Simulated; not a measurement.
# Formation energy and levels of the hydrogen interstitial H_i (bond centre, by O) in NbPO5 (P4/n)

Charge states of H_i (bond centre, by O) in NbPO5 (P4/n), set against the band edges. Model: a cell of 84 host atoms with 1 H put in.

Program: an electronic-structure code. Level of theory: place-levels on LDA runs: charge-transition levels and formation energies with image-charge correction and potential alignment at the atomic sites. Results are calculated unless marked as measured.

## (1) The structure

The cell holds 85 atoms: 12 Nb, 12 P, 60 O and 1 H. Cell: a = 9.048 Å, b = 9.048 Å, c = 11.958 Å, α = 90.0°, β = 90.0°, γ = 90.0°. It derives from NbPO5 (space group P4/n). Nearest the centre at fractional (0.250, 0.750, 0.671): H85 at 0.00 Å, Nb57 at 0.82 Å, O37 at 0.96 Å, O77 at 2.22 Å, O79 at 2.22 Å, O81 at 2.22 Å, O83 at 2.22 Å, O65 at 3.03 Å.

Known beforehand: the electronic dielectric constant, (4.27, 4.27, 4.29), and the static one, (14.26, 14.26, 9.26), computed on the host (DFPT, LDA).

The cell's shortest repeat is 9.0 Å.

## (2) Charge states

A transition level is the Fermi level at which two charge states cost the same, so each charge needs its own total energy, at its own relaxed structure.

Random displacements of about 0.08 Å break the site symmetry at the start, so that the relaxation can reach a distorted minimum if there is one. Forces are taken at the zone centre alone. The cell holds 1 electron more than the neutral one, with a uniform background that keeps it neutral on the whole.

One state's input; the others differ in charge, spin, start and seed, and in occupations where the table says so.

qm1.relax_smeared/input.yaml

```yaml
crystal:
  lattice:
    - [6.39761135, 6.39761135, 0.0]
    - [-6.39761135, 6.39761135, 0.0]
    - [0.0, 0.0, 11.95752969]
  atoms:
    - { symbol: Nb, position: [0.25, 0.75, 0.07347999] }
    - { symbol: Nb, position: [0.75, 0.25, 0.07347999] }
[... 26 atom lines left out ...]
    - { symbol: Nb, position: [0.25, 0.75, 0.40681332] }
[... 7 atom lines left out ...]
    - { symbol: O, position: [0.25, 0.75, 0.59148281] }
[... 3 atom lines left out ...]
    - { symbol: O, position: [0.40879793, 0.39639752, 0.57330845] }
    - { symbol: O, position: [0.90879793, 0.89639752, 0.57330845] }
    - { symbol: O, position: [0.09120207, 0.10360248, 0.57330845] }
    - { symbol: O, position: [0.59120207, 0.60360248, 0.57330845] }
    - { symbol: O, position: [0.10360248, 0.40879793, 0.57330845] }
    - { symbol: O, position: [0.60360248, 0.90879793, 0.57330845] }
    - { symbol: O, position: [0.39639752, 0.09120207, 0.57330845] }
[... 1 atom line left out ...]
    - { symbol: O, position: [0.09120207, 0.60360248, 0.42669155] }
[... 1 atom line left out ...]
    - { symbol: O, position: [0.40879793, 0.89639752, 0.42669155] }
[... 1 atom line left out ...]
    - { symbol: O, position: [0.39639752, 0.59120207, 0.42669155] }
[... 1 atom line left out ...]
    - { symbol: O, position: [0.10360248, 0.90879793, 0.42669155] }
[... 1 atom line left out ...]
    - { symbol: Nb, position: [0.25, 0.75, 0.74014666] }
[... 7 atom lines left out ...]
    - { symbol: O, position: [0.25, 0.75, 0.92481614] }
[... 11 atom lines left out ...]
    - { symbol: O, position: [0.09120207, 0.60360248, 0.76002488] }
[... 1 atom line left out ...]
    - { symbol: O, position: [0.40879793, 0.89639752, 0.76002488] }
[... 1 atom line left out ...]
    - { symbol: O, position: [0.39639752, 0.59120207, 0.76002488] }
[... 1 atom line left out ...]
    - { symbol: O, position: [0.10360248, 0.90879793, 0.76002488] }
[... 1 atom line left out ...]
    - { symbol: H, position: [0.25, 0.75, 0.671384] }
  host:
    repeats: [1, 1, 3]
    atoms:
      - { symbol: Nb, position: [0.25, 0.75, 0.22043997] }
      - { symbol: Nb, position: [0.75, 0.25, 0.22043997] }
      # ... 26 more atoms of the perfect host
total_charge: -1
basis:
  ecutwfc: 420
  xc_grid: 2
hamiltonian:
  xc: lda
kpoints:
  mp_grid: { grid: [1, 1, 1] }
scf:
  occupations: { method: fermi_dirac, width: 0.01 }
  max_iter: 100
output:
  forces: true
  charged_corrections:
    epsilon: [4.27, 4.27, 4.29]
    static_epsilon: [14.26, 14.26, 9.26]
    defect_position: [0.25, 0.75, 0.671384]
relax:
  f_tol: 0.03
  max_steps: 80
  random_displacement: { amplitude: 0.08, seed: 6953 }
checkpoint:
  write: "../qm1.relax_smeared.run"
  compress: false
  write_wavefunctions: true
  write_every: 100000
```

Run with:

```
$ dft run input.yaml --threads 4 --pin off --max-ram 6594MiB --backend cpu --events-out ev --progress --plain --runs-dir out
```

Defect states can disperse in a cell of this size, so the energy is taken again at a 2×2×2 shifted mesh, on the relaxed structure.

The run of this state that the levels use, under LDA:

qm1.point/input.yaml

```yaml
crystal:
  checkpoint: "../qm1.relax_smeared.run"
  host: checkpoint
total_charge: -1
basis:
  ecutwfc: 420
  xc_grid: 2
hamiltonian:
  xc: lda
kpoints:
  mp_grid: { grid: [2, 2, 2], shift: [0.5, 0.5, 0.5] }
scf:
  occupations: { method: fermi_dirac, width: 0.01 }
  max_iter: 100
output:
  forces: true
  eigenvalues: true
  charged_corrections:
    epsilon: [4.27, 4.27, 4.29]
    static_epsilon: [14.26, 14.26, 9.26]
    defect_position: [0.25, 0.75, 0.671384]
  eigenstates: { localisation: true }
  populations: true
  band_densities: [{ bands: [v1, v1] }, { bands: [c1, c1] }]
  write_density: true
  write_potential: true
  volumetric_format: npy
checkpoint:
  write: "../qm1.point.run"
  compress: false
  write_wavefunctions: false
  write_every: 100000
```

Relaxations under LDA at the zone centre alone; times on 4 threads of Arm Neoverse V2, shared host:

| charge | moment (μB) | occupations | outcome | steps | largest displacement against the far atoms (Å) | time |
| --- | --- | --- | --- | --- | --- | --- |
| −1 | 0 | fixed | not converged | - | - | 51 s |
| −1 | 0 | fermi-dirac | converged | 18 | 1.55 | 3.9 min |
| 0 | 1 | fixed | converged | 20 | 1.59 | 4.8 min |
| +1 | 0 | fixed | converged | 25 | 1.67 | 2.9 min |

Single points under LDA at a 2×2×2 shifted mesh; times on 4 threads of Arm Neoverse V2, shared host:

| charge | moment (μB) | occupations | outcome | time |
| --- | --- | --- | --- | --- |
| −1 | 0 | fermi-dirac | converged | 3.1 min |
| 0 | 1 | fermi-dirac | converged | 5.5 min |
| +1 | 0 | fermi-dirac | converged | 2.6 min |

Distances (Å) from H85 to the nearest atoms after relaxation with LDA:

| charge | moment (μB) | 1. | 2. | 3. | 4. | 5. | 6. |
| --- | --- | --- | --- | --- | --- | --- | --- |
| −1 | 0 | O 0.99 | O 1.94 | O 2.34 | Nb 2.43 | O 2.46 | P 2.52 |
| 0 | 1 | O 1.00 | O 1.91 | O 2.35 | Nb 2.42 | O 2.43 | P 2.50 |
| +1 | 0 | O 1.00 | O 1.79 | O 2.37 | O 2.39 | Nb 2.42 | P 2.43 |

## (3) Levels against the band edges, LDA

A charged cell interacts with its images and the background, and its potential has another zero than the host's. place-levels removes the first by a point-charge model, screened by the static dielectric constant since the ions have relaxed around the charge, and the second by comparing potentials at atoms far from the defect.

The host is a run of the defect-free crystal in the same cutoffs, grids and k-points, so that basis and sampling errors cancel in part in the differences. Chemical potentials are energies per atom of H (H2 molecule), run with the same functional and cutoff.

levels.point.yaml

```yaml
host:
  run: host.point.run
states: [qm1.point.run, q0_M1.point.run, qp1.point.run]
geometry_from:
  qm1.point.run: qm1.relax_smeared.run
  q0_M1.point.run: q0_M1.relax.run
  qp1.point.run: qp1.relax.run
  host.point.run: host.relax.run
chemical_potentials:
  H:
    energy: -15.478237
    dataset: "<sha256 of the dataset>"
```

Run with:

```
$ dft place-levels levels.point.yaml -- --threads 4 --pin off --max-ram 6594MiB
```

Numbers of over 12 decimals in the logs are rounded to 6 here.

Log:

```text
[... repeated set-up lines and file paths are left out, and long positions are rounded to six places ...]
(+1/0) 2.968 eV above the valence edge, 0.371 eV under the conduction edge
(0/-1) 3.371 eV above the valence edge (+3.421 eV without the band-filling correction), in the conduction band
formation energy of charge +1: -2.371 eV with the Fermi level at the valence edge
formation energy of charge 0: +0.597 eV with the Fermi level at the valence edge
formation energy of charge -1: +3.969 eV with the Fermi level at the valence edge
  edges by lda of host.levels_from (<dir>), its mesh sampled to repeats of 25.59 Å (the valence edge +0.050 eV and the conduction edge -0.103 eV from those of the host's own run), gap 3.339 eV; the host is sampled to repeats of 25.59 Å
  the defect's cells are sampled to repeats of 25.59 Å, like sampling
  charge +1: -95423.8294 eV with its correction of +0.128 eV, at epsilon [14.26, 14.26, 9.26], aligned at sites: -0.0235 eV, mean over 52 atomic sites at or beyond 4.52 Å from the defect at [0.2500, 0.7500, 0.6714], with +0.000000 for the charge's moments and [...]
  charge 0: +0.000 eV for its dipole among its images, +0.000 omitted
  charge -1: -95405.7947 eV with its correction of +0.003 eV, at epsilon [14.26, 14.26, 9.26], aligned at sites: +0.1484 eV, mean over 52 atomic sites at or beyond 4.52 Å from the defect at [0.2500, 0.7500, 0.6714], with +0.000000 for the charge's moments and [...]
  states[0] (qm1.point.run): levels filled in part (TS 0.019 eV): its energy is of no whole electron's
  of states[2] (qp1.point.run): how wide its charge is, is not read beside other atoms or cores, and a band state would take no correction. [...]
  of states[1] (q0_M1.point.run): it set out from the moments of a save, which an earlier run chose (saved_moments_taken)
  of states[0] (qm1.point.run): how wide its charge is, is not read beside other atoms or cores, and a band state would take no correction. [...]
Finding the band edges on the unit cell
scf.lower_state_search is light: the run mostly follows only what its SCF or, in some runs, a test of equal spin channels shows. [...]
Engine: dft, aarch64-unknown-linux-gnu
Pseudopotentials: kind: paw
Pseudopotential: Nb, paw, valence charge 13, recommended cutoff 420 eV (normal), Nb.paw, content sha256 <sha256 of the dataset>
Pseudopotential: P, paw, valence charge 5, recommended cutoff 420 eV (normal), P.paw, content sha256 <sha256 of the dataset>
Pseudopotential: O, paw, valence charge 6, recommended cutoff 420 eV (normal), O.paw, content sha256 <sha256 of the dataset>
Functional definition: SPW92
  name "SPW92"
  cite "Dirac, Proc. Camb. Phil. Soc. 26, 376 (1930) doi:10.1017/S0305004100016108"
  cite "Slater, Phys. Rev. 81, 385 (1951) doi:10.1103/PhysRev.81.385"
  cite "Perdew & Wang, Phys. Rev. B 45, 13244 (1992) doi:10.1103/PhysRevB.45.13244"
  exchange = slater_x
  correlation = pw_c
Crystal: 28 atoms, lattice volume = 326.277 Å³
Basis set: ecut = 420 eV, 6393 PW (Γ), exchange–correlation on 128×128×54 points (8 copies of the dense FFT grid, shifted against one another)
Bands: 124, of which v1, the nominal top of the filled ones, is band 96 counted from 1 (95 counted from 0)
Symmetry: 16 space group operations
Space group: P4/n (ITA 85), of the structure as read, at distance tolerance 6.9e-5 Å
k-points: 3 of 24
Non-local potential: Nb, projectors of the file, l = 0: 3, l = 1: 2, l = 2: 2, l = 3: 1
Non-local potential: P, projectors of the file, l = 0: 2, l = 1: 2, l = 2: 2
Non-local potential: O, projectors of the file, l = 0: 2, l = 1: 2, l = 2: 1
PAW form: soft (Blöchl's): semilocal exchange-correlation on the pseudo side does not see the compensation charge
PAW frozen core: Nb, regenerated for the run's functional, and the local potential with it (the file was generated under x = pbe(κ = 0.804, μ = 0.219515), c = pbe(β = 0.066725))
PAW frozen core: P, regenerated for the run's functional, and the local potential with it (the file was generated under x = pbe(κ = 0.804, μ = 0.219515), c = pbe(β = 0.066725))
PAW frozen core: O, regenerated for the run's functional, and the local potential with it (the file was generated under x = pbe(κ = 0.804, μ = 0.219515), c = pbe(β = 0.066725))
PAW one-centre angular grid: Nb, 590 points (default); XC on 64 Gauss nodes
PAW one-centre angular grid: P, 110 points (default); XC on 64 Gauss nodes
PAW one-centre angular grid: O, 110 points (default); XC on 64 Gauss nodes
Initial density: superposition of atomic densities (neutral atoms: chi_scale 0, normalization atom), corrected by the library's trained network
Initial wavefunctions: pseudopotential atomic-orbital guess
Functional: x = slater, c = lda
SCF iter   1: F=—  HF=-31800.261574 eV  |F-HF|=—  |Δ(HF+E_count)|=         —  Δρ=1.71e-2  dr2=8.64e-1  ethr=1.77e-3  ⟨swp⟩=6.3  Hψ=1736  notcnv=0  defer=33
all-band conjugate gradients solve this SCF's bands
preconditioner: auto → Resta (q_TF=auto, 2.498 Å⁻¹)  ε∞=4.7  [insulator: Δε(μ)=3.281 eV  Ē_g=13.589 eV  σ=0.010 eV  W_gap=1.00  n_scr=78 (ndim 8)  ℏωp=26.0 eV  f_vac=0.059  D(μ)=0.00/eV (n_scr^D=0)  ε∞_Penn≈4.7]
SCF iter   2: F=—  HF=-31800.075113 eV  |F-HF|=—  |Δ(HF+E_count)|=   1.86e-1  Δρ=6.13e-3  dr2=9.63e-2  ethr=4.50e-4  ⟨swp⟩=2.7  Hψ=624  notcnv=0  defer=71
SCF iter   3: F=—  HF=-31800.056844 eV  |F-HF|=—  |Δ(HF+E_count)|=   1.83e-2  Δρ=2.67e-3  dr2=1.60e-2  ethr=5.02e-5  ⟨swp⟩=3.0  Hψ=511  notcnv=0  defer=71
SCF iter   4: F=—  HF=-31800.053770 eV  |F-HF|=—  |Δ(HF+E_count)|=   3.07e-3  Δρ=1.44e-3  dr2=6.30e-3  ethr=8.32e-6  ⟨swp⟩=2.3  Hψ=507  notcnv=0  defer=71
SCF iter   5: F=—  HF=-31800.052446 eV  |F-HF|=—  |Δ(HF+E_count)|=   1.32e-3  Δρ=2.61e-4  dr2=2.58e-4  ethr=3.28e-6  ⟨swp⟩=2.3  Hψ=497  notcnv=0  defer=71
SCF iter   6: F=—  HF=-31800.052465 eV  |F-HF|=—  |Δ(HF+E_count)|=   1.89e-5  Δρ=8.82e-5  dr2=3.26e-5  ethr=1.34e-7  ⟨swp⟩=2.0  Hψ=480  notcnv=0  defer=71
SCF iter   7: F=—  HF=-31800.052465 eV  |F-HF|=—  |Δ(HF+E_count)|=   1.05e-7  Δρ=3.02e-5  dr2=3.27e-6  ethr=1.70e-8  ⟨swp⟩=2.0  Hψ=494  notcnv=0  defer=71
SCF iter   8: F=—  HF=-31800.052465 eV  |F-HF|=—  |Δ(HF+E_count)|=   4.99e-7  Δρ=6.96e-6  dr2=1.69e-7  ethr=1.70e-9  ⟨swp⟩=2.0  Hψ=487  notcnv=0  defer=71
SCF iter   9: F=-31800.052465 eV  HF=-31800.052465 eV  |F-HF|=3.57e-9  |Δ(HF+E_count)|=   1.81e-9  Δρ=1.15e-6  dr2=6.33e-9  ethr=5.21e-11  ⟨swp⟩=15.3  Hψ=1726  notcnv=0
SCF 1 converged in 9 iterations: F = -31800.052465 eV  dr2 = 6.33e-9
  greatest PAW one-centre occupation: 0.998 electrons in one spin orbital (limit 2), on the Nb atom at site 3 (counted from 0), in its partial waves of l = 0
NSCF: frozen V_eff on 44 k-points
NSCF: frozen V_eff on 44 k-points
[...]
SCF converged after 9 iterations
Free energy (F): -31800.052465 eV
Harris-Foulkes:  -31800.052465 eV  (|F-HF|=3.57e-9)
Internal energy: -31800.052465 eV  (E = F + TS)
E sigma→0 (E₀):  -31800.052465 eV
Fermi energy:    7.518799 eV
--- Per-component energies (eV) ---
  E_band       = -1165.757417
  E_kinetic    = 5410.961315
  E_local      = -12617.199803  (includes V_loc(G=0)·N_el)
  E_nonlocal   = 1604.847161
  E_hartree    = 4308.300525
  E_xc         = -2395.735349
  E_vxc        = -2962.994647  (∫ρ·V_xc dr)
  E_paw        = -16967.885524  (= ΣΔE_a)
  E_vpaw       = -1218.021312  (= ΣTr[D̂ρ^β])
  E_aug_tail   = 0.050782  (compensation charges beyond the density's cutoff)
  E_ewald      = -11147.502185
  E_core_change = 4.110613  (= ΣΔE_core)
  E_smearing   = -0.000000  (= −TS)
  E_closure    = -0.000000  (closes the sum)
  Σ components = -31800.052465   (vs F -31800.052465, Δ=0.00e0)
  [band-id]    e_kinetic+e_local+e_nonlocal+2·e_hartree+e_vxc+e_vpaw+e_augmentation_tail = -1165.755455   (vs E_band -1165.757417, Δ=1.96e-3)
--- Band table (eV) ---
  k-point 0: bands = ["-48.5649", "-48.5649", "-48.5649", "-48.5648", [... 116 left out ...] "15.4750", "15.5120", "15.6018", "15.7675"]
  k-point 1: bands = ["-48.5640", "-48.5640", "-48.5640", "-48.5640", [... 116 left out ...] "15.8636", "15.9354", "15.9708", "16.1535"]
  [... further k-points left out ...]
  band table: 124 of 124 bands, residual norms ≤ 1.0e-3 eV; checked for missing levels (by up to 12 random probe vectors, on a GPU possibly others besides, in at most 1 round, or by a solve in the whole basis): settled at every k-point
Analysis tables were printed to stdout; those that stand in <dir> are files there too
```

It took 2 min on 4 threads of Arm Neoverse V2, shared host.

Levels between the charges placed, in eV above the valence top:

|  | gap (eV) | (+1/0) | (0/−1) |
| --- | --- | --- | --- |
| LDA | 3.34 | 2.97 | 3.37 |

Corrections by state:

| charge | moment (μB) | image terms and alignment (eV) | band filling (eV) | ε used | over the lowest of its charge, as the program ranks them, band filling apart (eV) |
| --- | --- | --- | --- | --- | --- |
| +1 | 0.0 | 0.128 | - | principal values (9.26, 14.26, 14.26) | 0.000 |
| 0 | 1.0 | 0.000 | - | - | 0.000 |
| −1 | 0.0 | 0.003 | -0.049 | principal values (9.26, 14.26, 14.26) | 0.000 |

From the program's caveats on the states, each cut to its opening words:

- charge +1, −1: how wide its charge is, is not read beside other atoms or cores, and a band state would take no correction
- charge 0 (1 μB): it set out from the moments of a save, which an earlier run chose
- charge −1: a band-filling correction moves a carrier to the host's band edge, which changes its energy by -0.049 eV
- charge −1: its alignment with the host at atomic sites is doubtful: the mean over the far sites moves by -0.0561 eV from their farther parts to their nearer, more than [...]
- charge −1: its sublattices stand up to 0.0521 Å off the host's, which by the two runs' forces adds about +0.03 eV to its energy against the host's, and moves the band [...]

Chemical potentials of the elements' reference phases, run alike. Formation energy by charge state (elemental references; gap 3.34 eV):

| charge | at valence top (eV) | at conduction bottom (eV) | correction included (eV) |
| --- | --- | --- | --- |
| +1 | -2.37 | 0.97 | 0.13 |
| 0 | 0.60 | 0.60 | 0.00 |
| −1 | 3.97 | 0.63 | -0.05 |

```csv
Fermi level (eV),lowest formation energy (eV)
0.00,-2.37
0.30,-2.07
0.61,-1.76
0.91,-1.46
1.21,-1.16
1.52,-0.85
1.82,-0.55
2.13,-0.24
2.43,0.06
2.73,0.36
3.04,0.60
3.34,0.60
```

The lowest state changes at 2.97 eV (+1/0) above the valence top. The formation energy turns negative for some Fermi levels (elemental references), which would push the Fermi level away from there.

## (4) Outcome

```
gap of the host                                                             : 3.34 eV (LDA)
level (plus 1/0)                                                            : 2.97 eV above the valence top
level (0/minus 1)                                                           : 3.37 eV above the valence top, past the conduction bottom (3.42 eV above the valence top without the band-filling term)
lowest of the charges placed, just above the valence top (0.02 eV)          : +1
lowest of the charges placed, just below the conduction bottom (0.02 eV)    : 0
lowest formation energy at mid-gap of the charges run, elemental references : -0.70 eV
```

What this shows: Of the charges placed (−1, 0 and +1), the lowest changes at 2.97 eV (+1/0) above the valence top, in a gap of 3.34 eV. Charges above +1 were not placed, so these runs say nothing of levels that involve them. States placed: +1 at 0 μB; 0 at 1 μB; −1 at 0 μB. Other spin states or structures, where not listed, weren't placed. The program finds carriers beyond a band edge of the host and adds a band-filling term at charge −1 (-0.05 eV); steps to such a charge show no bound level, and a defect level inside a band would be read the same way. At charge −1, 0 and +1 the atom put in ends up to 1.7 Å from its starting place, so the name tells the start alone and the levels can join different sites. H is taken at its element; compounds, which aren't counted here, bound the chemical potentials and would shift these formation energies. Charge −1 ran without spin polarisation alone, with filled and empty levels under 1 eV apart; a triplet, if lower, would move its levels. The program doubts the alignment of potentials for at least one state, a sign that the cell is small. Limits: LDA makes the gap too small and tends to spread out bound carriers; where a gas molecule sets a chemical potential or the host's formation energy, its binding is uncorrected; force components of up to 0.28 eV/Å remain in a run at the final settings.

[Logs are printed without paths, hosts, clocks, repeated set-up lines and the standing remarks that a program may print on its own settings, such as how far it seeks lower states.]

[Hosts, paths, dates, database ids (printed as entryN), source tags and the programs' standing remarks are cut or masked in the printed files.]

[Where a table of states has a column of steps, it counts the stored structures, which are thinned; the runs took as many ionic steps or more.]

[A defect's name tells the site on which it was built; relaxed atoms can leave that site.]

[For some hosts the program warned that the k-mesh of the response run may be too coarse for force constants and the static dielectric constant; such warnings are not shown here.]
